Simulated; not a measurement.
# CaZrS3 (Pnma): a many-body input that goes wrong, and its mend

Aim: the G0W0 gap of CaZrS3 (Pnma). The first input has a fault.

Method: G0W0 on LDA, plane waves, PAW.

## 1. The starting structure

The structure is orthorhombic, space group Pnma (No. 62). Conventional cell: a = 7.082 Å, b = 9.662 Å, c = 6.588 Å, α = 90.00°, β = 90.00°, γ = 90.00°. Nearest to Ca lie 8 S at 2.83 to 3.42 Å. Nearest to Zr lie 6 S at 2.56 to 2.58 Å. Nearest to S lie 2 Zr at 2.56 to 2.58 Å and 3 Ca at 2.87 to 3.42 Å. S has 2 Zr at 2.56 Å and 2 Ca at 2.83 to 2.84 Å nearest. Farther neighbours and most contacts between anions are not listed.

The cell and positions are those that the Materials Project relaxed with its own functionals (PBE, PBE+U or r2SCAN), kept fixed. The default PAW set here is soft_2. Its files were made with PBE.

## 2. First try

input.yaml reads:

```yaml
crystal:
  lattice:
    - [7.082334, 0.0, 0.0]
    - [0.0, 9.662054, 0.0]
    - [0.0, 0.0, 6.5877]
  atoms:
    - { symbol: Ca, position: [0.09278, 0.25, 0.033387] }
    - { symbol: Ca, position: [0.40722, 0.75, 0.533387] }
    - { symbol: Ca, position: [0.59278, 0.25, 0.466613] }
    - { symbol: Ca, position: [0.90722, 0.75, 0.966613] }
    - { symbol: Zr, position: [0.0, 0.0, 0.5] }
    - { symbol: Zr, position: [0.5, 0.0, 0.0] }
    - { symbol: Zr, position: [0.5, 0.5, 0.0] }
    - { symbol: Zr, position: [0.0, 0.5, 0.5] }
    - { symbol: S, position: [0.190566, 0.56411, 0.816615] }
    - { symbol: S, position: [0.309434, 0.43589, 0.316615] }
    - { symbol: S, position: [0.690566, 0.93589, 0.683385] }
    - { symbol: S, position: [0.809434, 0.06411, 0.183385] }
    - { symbol: S, position: [0.809434, 0.43589, 0.183385] }
    - { symbol: S, position: [0.690566, 0.56411, 0.683385] }
    - { symbol: S, position: [0.309434, 0.06411, 0.316615] }
    - { symbol: S, position: [0.190566, 0.93589, 0.816615] }
    - { symbol: S, position: [0.965508, 0.25, 0.625417] }
    - { symbol: S, position: [0.534492, 0.75, 0.125417] }
    - { symbol: S, position: [0.465508, 0.25, 0.874583] }
    - { symbol: S, position: [0.034492, 0.75, 0.374583] }
kpoints:
  mp_grid: { grid: [2, 2, 2] }
hamiltonian:
  xc: lda
scf:
  occupations: { method: fixed }
gw:
  n_empty_bands: 4
  ecut_chi: 40
  qp_bands: [v4, c4]
  qp_kpoints: band_edges
  screening: { model: contour_deformation }
```

On the command line:

```sh
$ dft run input.yaml --threads 24 --pin off --max-ram 82944MiB --backend cuda --events-out ev --progress --plain --runs-dir out --devices 1 --max-vram 78GiB
```

Numbers of over 12 decimals in the logs are rounded to 6 here.

The log of the run:

```text
GPUs: using 1 of 1 available (devices: 1).
Engine: dft, aarch64-unknown-linux-gnu
Pseudopotentials: kind: paw
Pseudopotential: Ca, paw, valence charge 10, recommended cutoff 420 eV (normal), Ca.paw
Pseudopotential: Zr, paw, valence charge 12, recommended cutoff 420 eV (normal), Zr.paw
Pseudopotential: S, paw, valence charge 6, recommended cutoff 420 eV (normal), S.paw
Functional definition: SPW92
  exchange = slater_x
  correlation = pw_c
[...]
Crystal: 20 atoms, lattice volume = 450.796 Å³
Basis set: ecut = 420 eV, 8793 PW (Γ)
Bands: 100, of which v1, the nominal top of the filled ones, is band 80 counted from 1 (79 counted from 0)
Symmetry: 8 space group operations
Space group: Pnma (ITA 62), of the structure as read, at distance tolerance 7.7e-5 Å
k-points: 8
Non-local potential: Ca, projectors of the file, l = 0: 3, l = 1: 2, l = 2: 2
Non-local potential: Zr, projectors of the file, l = 0: 3, l = 1: 2, l = 2: 2, l = 3: 2
Non-local potential: S, projectors of the file, l = 0: 2, l = 1: 2, l = 2: 2
PAW form: soft (Blöchl's): semilocal exchange-correlation on the pseudo side does not see the compensation charge
PAW frozen core: Ca, regenerated for the run's functional, and the local potential with it (the file was generated under x = pbe(κ = 0.804, μ = 0.219515), c = pbe(β = 0.066725))
PAW frozen core: Zr, regenerated for the run's functional, and the local potential with it (the file was generated under x = pbe(κ = 0.804, μ = 0.219515), c = pbe(β = 0.066725))
PAW frozen core: S, regenerated for the run's functional, and the local potential with it (the file was generated under x = pbe(κ = 0.804, μ = 0.219515), c = pbe(β = 0.066725))
PAW one-centre angular grid: Ca, 110 points (default); XC on 64 Gauss nodes
PAW one-centre angular grid: Zr, 590 points (default); XC on 64 Gauss nodes
PAW one-centre angular grid: S, 110 points (default); XC on 64 Gauss nodes
Initial density: superposition of atomic densities (neutral atoms: chi_scale 0, normalization atom), corrected by the library's trained network
Initial wavefunctions: pseudopotential atomic-orbital guess
[...]
Functional: x = slater, c = lda
SCF iter   1: F=—  HF=-33870.812834 eV  |F-HF|=—  |Δ(HF+E_count)|=         —  Δρ=6.45e-3  dr2=2.43e-1  ethr=1.77e-3  ⟨swp⟩=5.4  Hψ=2887  notcnv=0  defer=120
preconditioner: auto → Resta (q_TF=auto, 2.296 Å⁻¹)  ε∞=6.3  [insulator: Δε(μ)=0.983 eV  Ē_g=7.453 eV  n_scr=94 (ndim 8)  ℏωp=17.1 eV  f_vac=0.000  ε∞_Penn≈6.3]
SCF iter   2: F=—  HF=-33870.765007 eV  |F-HF|=—  |Δ(HF+E_count)|=   4.78e-2  Δρ=3.03e-3  dr2=2.98e-2  ethr=1.52e-4  ⟨swp⟩=2.1  Hψ=1225  notcnv=0  defer=140
SCF iter   3: F=—  HF=-33870.758944 eV  |F-HF|=—  |Δ(HF+E_count)|=   6.06e-3  Δρ=1.23e-3  dr2=5.94e-3  ethr=1.86e-5  ⟨swp⟩=1.5  Hψ=724  notcnv=0  defer=140
SCF iter   4: F=—  HF=-33870.757866 eV  |F-HF|=—  |Δ(HF+E_count)|=   1.08e-3  Δρ=1.42e-4  dr2=6.54e-5  ethr=3.71e-6  ⟨swp⟩=2.0  Hψ=946  notcnv=0  defer=127
SCF iter   5: F=—  HF=-33870.757889 eV  |F-HF|=—  |Δ(HF+E_count)|=   2.36e-5  Δρ=2.58e-5  dr2=4.98e-6  ethr=4.09e-8  ⟨swp⟩=2.0  Hψ=1182  notcnv=0  defer=92
SCF iter   6: F=—  HF=-33870.757890 eV  |F-HF|=—  |Δ(HF+E_count)|=   3.31e-7  Δρ=6.98e-6  dr2=2.60e-7  ethr=3.11e-9  ⟨swp⟩=2.0  Hψ=1192  notcnv=0  defer=92
SCF iter   7: F=-33870.757890 eV  HF=-33870.757890 eV  |F-HF|=4.45e-9  |Δ(HF+E_count)|=   3.35e-8  Δρ=1.55e-6  dr2=1.86e-8  ethr=6.25e-11  ⟨swp⟩=14.1  Hψ=3610  notcnv=0
SCF 1 converged in 7 iterations: F = -33870.757890 eV  dr2 = 1.86e-8
[...]
NSCF: frozen V_eff on 8 k-points
[...]
NSCF: frozen V_eff on 8 k-points
G₀W₀ screening: q 1/8
[... further progress lines ...]
[...]
NSCF: frozen V_eff on 1 k-points
SCF converged after 7 iterations
[...]
1    77      6.0792   -17.3548     2.2578   -15.0953  0.6815     6.0775     6.0775  root
     1    78      6.0792   -17.3548     2.2578   -15.0953  0.6815     6.0775     6.0775  root
     1    79      6.1146   -17.4342     2.3864   -14.8904  0.6774     5.9552     5.9572  root
     1    80      6.1146   -17.4342     2.3864   -14.8904  0.6774     5.9552     5.9572  root
     1    81      8.5750    -9.3760    -3.2743   -15.0924  0.7103    11.5010    11.0172  root ?
     1    82      8.5750    -9.3760    -3.2743   -15.0924  0.7103    11.5010    11.0172  root ?
     1    83      8.7531   -10.4545    -2.7670   -15.7652  0.7250    11.6656    11.2967  root ?
     1    84      8.7531   -10.4545    -2.7670   -15.7652  0.7250    11.6656    11.2967  root ?
     2    77      6.3382   -17.9403     2.2768   -15.5934  0.6927     6.2677     6.2680  root
     2    78      6.3382   -17.9403     2.2768   -15.5934  0.6927     6.2677     6.2680  root
     2    79      6.3399   -17.6830     2.2283   -15.4168  0.6931     6.3019     6.3020  root
     2    80      6.3399   -17.6830     2.2283   -15.4168  0.6931     6.3019     6.3020  root
     2    81      7.9433    -9.7046    -3.1800   -15.3760  0.7149    10.9360    10.4347  root ?
     2    82      7.9433    -9.7046    -3.1800   -15.3760  0.7149    10.9360    10.4347  root ?
     2    83      8.5042   -10.2949    -2.8007   -15.6748  0.7320    11.5200    11.0834  root ?
     2    84      8.5042   -10.2949    -2.8007   -15.6748  0.7320    11.5200    11.0834  root ?
     3    77      6.2471   -17.7064     2.3695   -15.1745  0.6836     6.0827     6.0848  root
     3    78      6.2471   -17.7064     2.3695   -15.1745  0.6836     6.0827     6.0848  root
     3    79      6.3273   -17.3651     2.2882   -14.9769  0.6887     6.2267     6.2274  root
     3    80      6.3273   -17.3651     2.2882   -14.9769  0.6887     6.2267     6.2274  root
     3    81      8.7072    -9.5512    -3.2011   -15.3441  0.7119    11.7340    11.2991  root ?
     3    82      8.7072    -9.5512    -3.2011   -15.3441  0.7119    11.7340    11.2991  root ?
     3    83      8.7749    -9.6359    -3.1409   -15.4055  0.7114    11.8032    11.4036  root ?
     3    84      8.7749    -9.6359    -3.1409   -15.4055  0.7114    11.8032    11.4036  root ?
     4    77      6.1070   -17.5457     2.3896   -14.9765  0.6778     5.9249     5.9275  root
     4    78      6.1070   -17.5457     2.3896   -14.9765  0.6778     5.9249     5.9275  root
[...]
4    81      8.7250   -10.5590    -2.9225   -15.8839  0.7095    11.4872    11.1274  root ?
     4    82      8.7250   -10.5590    -2.9225   -15.8839  0.7095    11.4872    11.1274  root ?
[...]
6    80      6.2606   -17.4250     2.3019   -15.0029  0.6855     6.1392     6.1403  root
[...]
6    84      8.8377    -9.7674    -3.0635   -15.4981  0.7242    11.9669    11.5049  root ?
     7    77      6.1090   -17.3441     2.3540   -14.8881  0.6757     6.0061     6.0070  root
     7    78      6.1090   -17.3441     2.3540   -14.8881  0.6757     6.0061     6.0070  root
     7    79      6.1090   -17.3441     2.3540   -14.8881  0.6757     6.0061     6.0070  root
     7    80      6.1090   -17.3441     2.3540   -14.8881  0.6757     6.0061     6.0070  root
     7    81      8.4521   -10.1849    -2.9261   -15.5142  0.7211    11.2984    10.8554  root ?
     7    82      8.4521   -10.1849    -2.9261   -15.5142  0.7211    11.2984    10.8554  root ?
     7    83      8.4521   -10.1849    -2.9261   -15.5142  0.7211    11.2984    10.8554  root ?
     7    84      8.4521   -10.1849    -2.9261   -15.5142  0.7211    11.2984    10.8554  root ?
```

It took 3.2 s on 1 × NVIDIA GB200 (shared by 2 runs) with 24 threads of Arm Neoverse V2, shared host; peak memory 1.4 GiB; 7.4 s of CPU time.

**What went wrong?**

The run ended normally, though the input holds a fault or crude settings.

The fault: four empty bands in G0W0. The sums over empty states are cut off almost at the gap, so screening and correlation are far from complete.

It printed a gap of 3.56 eV, which is an artefact of the settings.

## 3. A better input

Now the one-shot GW correction: screening in the RPA, then the self-energy of the levels asked for.

input.yaml, as its differences from that of step 2:

```diff
@@ -33,4 +33,4 @@
 gw:
-  n_empty_bands: 4
-  ecut_chi: 40
+  n_empty_bands: 406
+  ecut_chi: 54
   qp_bands: [v4, c4]
```

The log of the run:

```text
GPUs: using 1 of 1 available (devices: 1).
[...]
Crystal: 20 atoms, lattice volume = 450.796 Å³
Basis set: ecut = 420 eV, 8793 PW (Γ)
Bands: 100, of which v1, the nominal top of the filled ones, is band 80 counted from 1 (79 counted from 0)
Symmetry: 8 space group operations
[...]
k-points: 8
[...]
SCF iter   1: F=—  HF=-33870.812834 eV  |F-HF|=—  |Δ(HF+E_count)|=         —  Δρ=6.45e-3  dr2=2.43e-1  ethr=1.77e-3  ⟨swp⟩=5.4  Hψ=2887  notcnv=0  defer=120
[...]
SCF iter   7: F=-33870.757890 eV  HF=-33870.757890 eV  |F-HF|=4.45e-9  |Δ(HF+E_count)|=   3.35e-8  Δρ=1.55e-6  dr2=1.86e-8  ethr=6.25e-11  ⟨swp⟩=14.1  Hψ=3610  notcnv=0
SCF 1 converged in 7 iterations: F = -33870.757890 eV  dr2 = 1.86e-8
[...]
NSCF: frozen V_eff on 8 k-points
[...]
G₀W₀ screening: q 1/8
[... further progress lines ...]
SCF converged after 7 iterations
[...]
0    84      8.1035    -9.9164    -4.7058   -15.5950  0.7331     9.1233     9.0762  root
     1    77      6.0792   -17.3548     2.3171   -15.0953  0.7234     6.1367     6.1369  root
     1    78      6.0792   -17.3548     2.3171   -15.0953  0.7234     6.1367     6.1369  root
     1    79      6.1146   -17.4342     2.5360   -14.8904  0.7194     6.1068     6.1068  root
     1    80      6.1146   -17.4342     2.5360   -14.8904  0.7194     6.1068     6.1068  root
     1    81      8.5750    -9.3760    -4.7660   -15.0924  0.7317     9.5727     9.5254  root
     1    82      8.5750    -9.3760    -4.7660   -15.0924  0.7317     9.5727     9.5254  root
     1    83      8.7531   -10.4545    -4.3958   -15.7652  0.7266     9.7098     9.6679  root
[...]
7    81      8.4521   -10.1849    -4.4044   -15.5142  0.7316     9.4178     9.3771  root
     7    82      8.4521   -10.1849    -4.4044   -15.5142  0.7316     9.4178     9.3771  root
     7    83      8.4521   -10.1849    -4.4044   -15.5142  0.7316     9.4178     9.3771  root
     7    84      8.4521   -10.1849    -4.4044   -15.5142  0.7316     9.4178     9.3771  root
```

Run time: 6.7 s. Hardware: 1 × NVIDIA GB200 (shared by 2 runs) with 24 threads; peak memory 2.4 GiB.

This step gave:

* bands summed: 486
* RPA ε∞ on this mesh (eigenvalues): 11.66, 12.03, 14.76
* plane waves in the screening matrix: 393
* q-points in the mesh: 8
* G0W0 gap on the mesh: 1.955 eV
* k of the valence top: 0, 0, 0
* k of the conduction bottom: 0, 0, 0
* starting gap on the mesh: 1.092 eV
* Z at the valence top: 0.7342
* Z at the conduction bottom: 0.7381
* least direct G0W0 gap on the computed points: 1.955 eV

The gap on the mesh goes from 1.09 eV to 1.95 eV, a correction of +0.86 eV. Between the two edge states, bare exchange in place of the xc potential would open the gap by 7.56 eV, and correlation takes back 6.69 eV.

## 4. Results

```yaml
first_try: converged after 3.2 s
better_run: G0W0 gap on the mesh 1.95 eV (2×2×2 mesh, 406 empty bands, screening to 54 eV)
```

The second run differs in: empty bands and screening cutoff (eV). Bands and cutoff are finite, so the gap is not at the basis limit. The miss can reach some tenths of an eV and take either sign; the mesh is an error of its own. The 2×2×2 mesh is coarse for this cell (its supercell is 13 Å along the shortest edge). The RPA ε∞ on it, from the LDA start, is 11.66, 12.03 and 14.76; such meshes misread the long-range screening, most where the gap is narrow. The many-body steps are scalar-relativistic: spin-orbit coupling is not in them.

[Paths, hosts, dates, memory and timing lines, banners, echoed tables and standing remarks are left out of the program output.]

[Logs are printed without paths, hosts, clocks, repeated set-up lines and the standing remarks that a program may print on its own settings, such as how far it seeks lower states.]

[Runs of the session that timed out or met a known fault of the program may be left out.]

[Cells called generated may have been cut or substituted from an entry of the Crystallography Open Database or the Materials Project.]

[Hosts, paths, dates, database ids (printed as entryN), source tags and the programs' standing remarks are cut or masked in the printed files.]
